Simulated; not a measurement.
# Predicting a coupling of TlNiF3 from a short series in U

One exchange coupling of TlNiF3 was computed for several values of U. Fit a simple law to all rows but one, and predict the row left out.

Main program and level: unnamed code; LDA with U = 6 eV on Ni d; plane-wave spin-polarised DFT, collinear, default PAW files, exchange couplings from one run's states.

**1. The structure**

The structure is cubic, space group Pm-3m (No. 221). The conventional cell has a = 4.087 Å, b = 4.087 Å, c = 4.087 Å, α = 90.00°, β = 90.00°, γ = 90.00°. Nearest to Tl lie 12 F at 2.89 Å. Nearest to Ni lie 6 F at 2.04 Å. Nearest to F lie 2 Ni at 2.04 Å. Farther neighbours and most contacts between anions are not listed.

**2. The reference run**

input.yaml

```yaml
crystal:
  lattice:
    - [8.1747150466, 0.0, 0.0]
    - [4.0873575233, 4.0873575233, 0.0]
    - [4.0873575233, 0.0, 4.0873575233]
  atoms:
    - { symbol: Tl, position: [0.75, 0.5, 0.5] }
    - { symbol: Tl, position: [0.25, 0.5, 0.5] }
    - { symbol: Ni, position: [0.0, 0.0, 0.0], spin: 1.7 }
    - { symbol: Ni, position: [0.5, 0.0, 0.0], spin: -1.7 }
    - { symbol: F, position: [0.25, 0.0, 0.0] }
    - { symbol: F, position: [0.75, 0.0, 0.0] }
    - { symbol: F, position: [0.75, 0.5, 0.0] }
    - { symbol: F, position: [0.25, 0.5, 0.0] }
    - { symbol: F, position: [0.75, 0.0, 0.5] }
    - { symbol: F, position: [0.25, 0.0, 0.5] }
magnetization:
  spin_polarized: true
kpoints:
  mp_grid: { grid: [4, 8, 8] }
  band_path:
    path:
      - [0.0, 0.0, 0.0]
      - [0.0, 0.5, 0.0]
      - [0.25, 0.625, 0.25]
      - [0.75, 0.75, 0.375]
      - [0.0, 0.0, 0.0]
      - [0.5, 0.5, 0.5]
      - [0.5, 0.75, 0.25]
    npoints: 11
hamiltonian:
  xc: lda
  hubbard:
    sites: [{ species: Ni, l: d, u_eff: 6.0, starting_ns: occupation_matrices }]
    projectors: ortho-atomic
scf:
  occupations: { method: fermi_dirac, width: 0.05 }
  lower_state_search: "off"
output:
  write_bands: true
  eigenstates:
    nscf_kmesh: { grid: [4, 8, 8] }
    top_band: c104
    exchange_couplings: { magnetic: [{ species: Ni }] }
checkpoint:
  read: ground.run
```

Started as:

```
$ dft run input.yaml --threads 4 --pin off --max-ram 8192MiB --backend cpu --events-out ev --progress --plain --runs-dir out
```

Numbers of over 12 decimals in the logs are rounded to 6 here.

The log of the run:

```text
[...]
k-point 0 ↑: bands = [... 48 lower, 4.4628, 4.4628, 4.4628, 4.6999, 9.8682, 9.8682, 12.5194, 13.4394, ... 9 higher]
  k-point 1 ↑: bands = [... 48 lower, 4.4245, 4.4686, 4.5789, 5.0801, 9.7912, 9.8683, 12.4897, 13.1070, ... 9 higher]
  k-point 2 ↑: bands = [... 48 lower, 4.4701, 4.4834, 5.2616, 5.7199, 9.6015, 9.8687, 11.9146, 12.5210, ... 9 higher]
  k-point 18 ↓: bands = [... 48 lower, 4.6593, 4.6593, 6.0408, 6.0712, 9.6809, 9.6809, 11.7907, 11.8323, ... 9 higher]
Occupation matrices written to <dir>
[key lines of the parts left out:]
SCF converged after 14 iterations
Magnetization: 0.0000 μB (52.0000 up, 52.0000 down)
Free energy (F): -38600.050162 eV
Fermi energy:    7.874705 eV
```

The job ended after 4.3 min (4 threads of Arm Neoverse V1, shared host; peak memory 2.1 GiB; 17 min of CPU time).

The state is antiferromagnetic, the couplings are taken by the formula for constrained moments, and E = −Σ J_ij e_i·e_j over ordered pairs of unit vectors. The series follows the Ni–Ni pairs at 4.09 Å that are the strongest in this run. The other runs read the same saved state with another U_eff and converge it again.

**3. The series**

| U (eV) | J (meV) | mean-field temperature (K) | largest moment (μB) | cheapest rotation on the mesh | gap |
| --- | --- | --- | --- | --- | --- |
| 3 | -9.14 | 418 | 1.64 | not negative | open |
| 4.5 | -7.055 | 321 | 1.69 | not negative | open |
| 6 | -5.409 | 245 | 1.72 | not negative | open |
| 7.5 | ? | ? | ? | ? | ? |
| 9 | -3.12 | 140 | 1.77 | not negative | open |

The cheapest rotation is the lowest energy of a small turn of the moments; a negative one marks a state that is not the lowest by its couplings. Wanted: J at U = 7.5 eV.

**4. The fit**

As a first guess: antiferromagnetic exchange by virtual hops, direct or through an anion, goes as t²/(U + Δ) in its simplest form, with a hopping t and an offset Δ that U does not change. Then 1/|J| is a straight line in U: 1/|J| = a + b U.

| x = U | y = 1/\|J\| | x − x̄ | y − ȳ | fit |
| --- | --- | --- | --- | --- |
| 3 | 0.1094 | -2.62 | -0.0797 | 0.09522 |
| 4.5 | 0.1417 | -1.12 | -0.0474 | 0.1489 |
| 6 | 0.1849 | 0.375 | -0.00426 | 0.2026 |
| 9 | 0.3205 | 3.38 | 0.131 | 0.3099 |

With x̄ = 5.625 and ȳ = 0.1891, least squares gives b = Σ(x − x̄)(y − ȳ)/Σ(x − x̄)² = 0.03578 and a = ȳ − b x̄ = -0.01212. At x = 7.5 the line gives y = 0.2562, so J = -3.90 meV.

**5. Outcome**

```json
{
  "J predicted by the fit": "-3.90 meV",
  "J of the withheld run": "-4.12 meV",
  "mean-field temperature of the withheld run": "186 K",
  "largest moment of the withheld run": "1.75 μB",
  "its cheapest rotation and gap": "not negative, open"
}
```

**Reading.** The fit predicts -3.90 meV, and the withheld run gave -4.12 meV: a miss of 5.2 %. The line holds the rows used within 15 % of J, so the simple law is only rough over this range. No offset Δ is read from this fit. A straight line in J itself holds these rows as well or better (within 9 %), so the series does not single out the hopping form.

**Limits.** Temperatures are mean-field values for classical spins, which lie above the model's own transition. Against total energies, these couplings put the other orders at 20 meV («antiferro q=(0,1/2,1/2) +−», self-consistent 21), 42 meV («antiferro q=(0,0,1/2) +−», self-consistent 44) and 65 meV («ferro +», self-consistent 69) a magnetic atom above «antiferro q=(1/2,1/2,1/2) +−» (free energies at a smearing of 0.05 eV; pairs out to 10.0 Å, the last 1 Å of which moves the sums by up to 0.048 meV; q in fractions of the reciprocal vectors of the smallest cell). The cell is a computed entry of a database, at its computed volume; whether it is the phase that this substance takes at low temperature was not checked, so the results belong to this structure alone. The program's own search for lower states was off in the run that this rests on.

[Logs and program files are shortened in this print: banners, set-up blocks, solver, clock and traceback lines can be left out without a mark of their own.]

[Logs are printed without paths, hosts, clocks, repeated set-up lines and the standing remarks that a program may print on its own settings, such as how far it seeks lower states.]

[Hosts, paths, dates, database ids (printed as entryN), source tags and the programs' standing remarks are cut or masked in the printed files.]

[Where a cell is said to come from a database of computed structures, the database is the Materials Project.]
